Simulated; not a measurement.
Entries from a set of simulations; values are calculated unless marked as measured.

```
CuS (Fm-3m): phonons and vibrational spectra
1.0
     0.00000    2.40028    2.40028
     2.40028    0.00000    2.40028
     2.40028    2.40028    0.00000
Cu S
1 1
Direct
  0.00000 0.00000 0.00000
  0.50000 0.50000 0.50000
# method: DFT PBEsol, scalar-relativistic, plane waves, norm-conserving pseudopotentials
# program: unnamed code
# settings of one run: cutoff 1251.72 eV, 16×16×16 k-mesh, Methfessel-Paxton occupations, smearing width 0.15 eV
# cost: 4 runs, 3.2 min in all on 4 threads of Arm Neoverse N1, shared host (the runs of this entry)
# notes: With no gap, or one that is small against the smearing, the frequencies hang on the k mesh and the smearing, most of all near Kohn anomalies. The phonon runs are without spin polarisation, although the cell has an odd electron count. These are harmonic frequencies at zero temperature: anharmonic shifts, linewidths and thermal expansion are left out.
# space group after relaxation (within 0.01 Å): Fm-3m
# volume per atom: 13.8 Å³
# electronic character: no gap on this mesh
# highest optical mode at the zone centre (no LO-TO term): 244 cm⁻¹
# lowest optical zone-centre mode: 244 cm⁻¹
# imaginary modes at Γ (the only wavevector solved): none
```

[Logs are printed without paths, hosts, clocks, repeated set-up lines and the standing remarks that a program may print on its own settings, such as how far it seeks lower states.]

[Hosts, paths, dates, database ids (printed as entryN), source tags and the programs' standing remarks are cut or masked in the printed files.]
